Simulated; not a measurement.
# Magnetic state of EuCuSb from several starts, part 2 of 2

Aim: find out whether EuCuSb carries moments, and which collinear order costs least.

Plane-wave spin-polarised DFT; first run at PBEsol with U = 6 eV on Eu f; each input names its own settings.

So far, largest site moment (μB): step 2 (order 1, typed as ferro ++) 6.93; step 3 (start 2: antiferro q=(0,0,1/2) +−+−) 6.94; step 4 (order 3, typed as antiferro +−) 6.94.

In doubt: couplings from runs with rigid moments are approximate, which bears on exchange couplings and what follows from them.

## Step 5: Start 4: antiferro q=(0,1/2,1/2) +−+−

Level of this step: PBEsol with U = 6 eV on Eu f; plane-wave spin-polarised DFT, collinear, default PAW files, self-consistent single point.

The density is converged from the given moments; the state reached depends on that start.

The cell is doubled to 12 atoms to hold this order.

input.yaml

```yaml
crystal:
  lattice:
    - [4.513, 0.0, 0.0]
    - [-4.513, 7.816746, 0.0]
    - [-2.2565, 3.908373, 8.546]
  atoms:
    - { symbol: Eu, position: [0.0, 0.0, 0.0], spin: 7.0 }
    - { symbol: Eu, position: [0.0, 0.5, 0.0], spin: -7.0 }
    - { symbol: Eu, position: [0.0, 0.75, 0.5], spin: 7.0 }
    - { symbol: Eu, position: [0.0, 0.25, 0.5], spin: -7.0 }
    - { symbol: Cu, position: [0.33333333, 0.958333335, 0.75] }
    - { symbol: Cu, position: [0.33333333, 0.458333335, 0.75] }
    - { symbol: Cu, position: [0.66666667, 0.041666665, 0.25] }
    - { symbol: Cu, position: [0.66666667, 0.541666665, 0.25] }
    - { symbol: Sb, position: [0.33333333, 0.208333335, 0.25] }
    - { symbol: Sb, position: [0.33333333, 0.708333335, 0.25] }
    - { symbol: Sb, position: [0.66666667, 0.791666665, 0.75] }
    - { symbol: Sb, position: [0.66666667, 0.291666665, 0.75] }
magnetization:
  spin_polarized: true
kpoints:
  mp_grid: { grid: [10, 5, 10] }
hamiltonian:
  xc: pbesol
  hubbard: { sites: [{ species: Eu, l: f, u_eff: 6.0 }] }
scf:
  occupations: { method: fermi_dirac, width: 0.05 }
  lower_state_search: "off"
checkpoint:
  write: ground.run
  compress: false
  write_wavefunctions: false
  write_every: 100000
```

On the command line:

```
> dft run input.yaml --threads 8 --pin off --max-ram 15360MiB --backend cpu --events-out ev --progress --plain --runs-dir out
```

Numbers of over 12 decimals in the logs are rounded to 6 here.

Output:

```text
[...]
Crystal: 12 atoms, lattice volume = 301.477 Å³
Basis set: ecut = 420 eV, 5899 PW (Γ)
Bands: 140, of which v1, the nominal top of the filled ones, is band 102 counted from 1 (101 counted from 0)
Symmetry: 4 space group operations
[...]
k-points: 93 of 500 (time reversal used)
[...]
Starting moments: Σ|m| = 28 μB on 4 of 12 sites
[...]
Free energy (F): -86652.736000 eV
[...]
Internal energy: -86652.727504 eV  (E = F + TS)
E sigma→0 (E₀):  -86652.731752 eV
Entropy (-TS):   -0.008496 eV (-0.708 meV/atom)
Fermi energy:    11.682924 eV
[...]
Occupation matrices written to <dir>
[key lines of the parts left out:]
SCF converged after 18 iterations
Magnetization: 0.0000 μB (102.0000 up, 102.0000 down)
```

Run time: 2.4 min. Hardware: 8 threads of Arm Neoverse V1, shared host; peak memory 6 GiB.

The run ends antiferromagnetic, with moments up to 6.94 μB, 0.339 meV an atom above the first run in free energy.

## Step 6: Start 5: antiferro q=(0,1/2,0) +−−+

The cell is doubled to 12 atoms to hold this order.

This run holds the same structure in another cell (c 9.664 → 8.546 Å, α 62.2 → 90.0°, β 103.5 → 90.0°).

input.yaml, the sections that differ from step 5:

```yaml
crystal:
  lattice:
    - [4.513, 0.0, 0.0]
    - [-4.513, 7.816746, 0.0]
    - [0.0, 0.0, 8.546]
  atoms:
    - { symbol: Eu, position: [0.0, 0.0, 0.0], spin: 7.0 }
    - { symbol: Eu, position: [0.0, 0.5, 0.0], spin: -7.0 }
    - { symbol: Eu, position: [0.0, 0.0, 0.5], spin: -7.0 }
    - { symbol: Eu, position: [0.0, 0.5, 0.5], spin: 7.0 }
    - { symbol: Cu, position: [0.33333333, 0.333333335, 0.75] }
    - { symbol: Cu, position: [0.33333333, 0.833333335, 0.75] }
    - { symbol: Cu, position: [0.66666667, 0.166666665, 0.25] }
    - { symbol: Cu, position: [0.66666667, 0.666666665, 0.25] }
    - { symbol: Sb, position: [0.33333333, 0.333333335, 0.25] }
    - { symbol: Sb, position: [0.33333333, 0.833333335, 0.25] }
    - { symbol: Sb, position: [0.66666667, 0.166666665, 0.75] }
    - { symbol: Sb, position: [0.66666667, 0.666666665, 0.75] }
kpoints:
  mp_grid: { grid: [10, 5, 6] }
# magnetization, hamiltonian, scf, checkpoint: as in step 5
```

Output:

```text
[...]
Crystal: 12 atoms, lattice volume = 301.477 Å³
Basis set: ecut = 420 eV, 5921 PW (Γ)
Bands: 140, of which v1, the nominal top of the filled ones, is band 102 counted from 1 (101 counted from 0)
Symmetry: 8 space group operations
[...]
k-points: 72 of 300
[...]
Starting moments: Σ|m| = 28 μB on 4 of 12 sites
[...]
Free energy (F): -86652.735005 eV
[...]
Internal energy: -86652.726575 eV  (E = F + TS)
E sigma→0 (E₀):  -86652.730790 eV
Entropy (-TS):   -0.008429 eV (-0.702 meV/atom)
Fermi energy:    11.679412 eV
[...]
Occupation matrices written to <dir>
[key lines of the parts left out:]
SCF converged after 15 iterations
Magnetization: 0.0000 μB (102.0000 up, 102.0000 down)
```

Run time: 52 s. Hardware: 8 threads; peak memory 5.4 GiB.

The run ends antiferromagnetic, with moments up to 6.94 μB, 0.422 meV an atom above the first run in free energy.

## Step 7: Start 6: antiferro q=(0,1/2,0) +−+−

This order needs a doubled cell of 12 atoms.

input.yaml, as its differences from that of step 6:

```diff
@@ -8,4 +8,4 @@
     - { symbol: Eu, position: [0.0, 0.5, 0.0], spin: -7.0 }
-    - { symbol: Eu, position: [0.0, 0.0, 0.5], spin: -7.0 }
-    - { symbol: Eu, position: [0.0, 0.5, 0.5], spin: 7.0 }
+    - { symbol: Eu, position: [0.0, 0.0, 0.5], spin: 7.0 }
+    - { symbol: Eu, position: [0.0, 0.5, 0.5], spin: -7.0 }
     - { symbol: Cu, position: [0.33333333, 0.333333335, 0.75] }
```

Output:

```text
[...]
Crystal: 12 atoms, lattice volume = 301.477 Å³
Basis set: ecut = 420 eV, 5921 PW (Γ)
Bands: 140, of which v1, the nominal top of the filled ones, is band 102 counted from 1 (101 counted from 0)
Symmetry: 8 space group operations
[...]
k-points: 72 of 300
[...]
Starting moments: Σ|m| = 28 μB on 4 of 12 sites
[...]
Free energy (F): -86652.738716 eV
[...]
Internal energy: -86652.730329 eV  (E = F + TS)
E sigma→0 (E₀):  -86652.734522 eV
Entropy (-TS):   -0.008387 eV (-0.699 meV/atom)
Fermi energy:    11.677875 eV
[...]
Occupation matrices written to <dir>
[key lines of the parts left out:]
SCF converged after 16 iterations
Magnetization: 0.0000 μB (102.0000 up, 102.0000 down)
```

It took 52 s on 8 threads; peak memory 5.4 GiB.

The run ends antiferromagnetic, with moments up to 6.94 μB, 0.112 meV an atom above the first run in free energy.

## Step 8: Ranking

Lowest of the starts tried; no proof of the ground state. Ranking, by row:

| typed order | final state | order kept | energy over the lowest (meV an atom) | energy (meV a magnetic atom) | largest moment (μB) | net moment (μB a cell) | atoms |
| --- | --- | --- | --- | --- | --- | --- | --- |
| antiferro q=(0,0,1/2) +-+- | antiferromagnetic | yes | 0 | 0 | 6.94 | 0 | 12 |
| ferro ++ | ferromagnetic | yes | 0.168 | 0.505 | 6.932 | 14.03 | 6 |
| antiferro +- | antiferromagnetic | yes | 0.2 | 0.601 | 6.944 | 0 | 6 |
| antiferro q=(0,1/2,0) +-+- | antiferromagnetic | yes | 0.281 | 0.842 | 6.941 | 0 | 12 |
| antiferro q=(0,1/2,1/2) +-+- | antiferromagnetic | yes | 0.507 | 1.521 | 6.939 | 0 | 12 |
| antiferro q=(0,1/2,0) +--+ | antiferromagnetic | yes | 0.59 | 1.77 | 6.938 | 0 | 12 |

## Step 9: Check by the couplings

Couplings from a run on the lowest state (rigid moments), the nearest shells, then any above a tenth of the largest J:

| pair | distance (Å) | mean J (meV) | range within the shell (meV) |
| --- | --- | --- | --- |
| Eu–Eu | 4.27 | 0.132 | 0.15 |
| Eu–Eu | 4.51 | 0.0983 | 0 |
| Eu–Eu | 6.21 | -0.0437 | 0.015 |
| Eu–Eu | 7.82 | -0.0294 | 0 |
| Eu–Eu | 8.55 | 0.0107 | 0 |
| Eu–Eu | 8.91 | 0.0303 | 0 |
| Eu–Eu | 9.03 | 0.0185 | 0 |
| Eu–Eu | 9.66 | -0.00822 | 0 |

With E = −Σ J e·e over ordered pairs, summed pair by pair out to 11.58 Å, the orders cost (meV a magnetic atom):

| typed order | self-consistent | from the couplings |
| --- | --- | --- |
| antiferro q=(0,0,1/2) +-+- | 0.0 | 0.0 |
| ferro ++ | 0.5 | 0.5 |
| antiferro +- | 0.6 | 0.8 |
| antiferro q=(0,1/2,0) +-+- | 0.8 | 0.6 |
| antiferro q=(0,1/2,1/2) +-+- | 1.5 | 1.0 |
| antiferro q=(0,1/2,0) +--+ | 1.8 | 1.2 |

## Step 10: What came out

```yaml
lowest_state_found: antiferromagnetic (typed antiferro q=(0,0,1/2) +−+−)
largest_site_moment_in_that_state: 6.94 μB
net_moment_a_cell_in_that_state: 0 μB
next_state: ferromagnetic, 0.505 meV a magnetic atom higher
```

In words: Of the runs that finished, the antiferromagnetic state from the start «antiferro q=(0,0,1/2) +−+−» lies lowest, with moments up to 6.94 μB, 0.51 meV a magnetic atom below the next, a ferromagnetic state. The two lowest states lie so close that the mesh, the functional or spin–orbit coupling could swap them. The moments on Eu change by no more than 1 % between the orders, so they keep their size. The couplings rank the orders otherwise than the self-consistent runs; why was not tested.

Caveats: The k meshes of the cells are not all equivalent, which blurs small differences. Only free energies at a smearing of 0.05 eV are compared; with states at the Fermi level the differences shift at zero width. Only 6 distinct collinear end states were compared; further patterns, canted and longer-period orders are not in the ranking. The cell is a database entry; whether it is the phase that this substance takes at low temperature was not checked, so the results belong to this structure alone. The program's own search for lower states was off in the run that this rests on. The 4f shell is half filled, so it carries no orbital moment to first order.

[Logs and program files are shortened in this print: banners, set-up blocks, solver, clock and traceback lines can be left out without a mark of their own.]

[Logs are printed without paths, hosts, clocks, repeated set-up lines and the standing remarks that a program may print on its own settings, such as how far it seeks lower states.]

[Hosts, paths, dates, database ids (printed as entryN), source tags and the programs' standing remarks are cut or masked in the printed files.]

[Where a cell is said to come from a database of computed structures, the database is the Materials Project.]
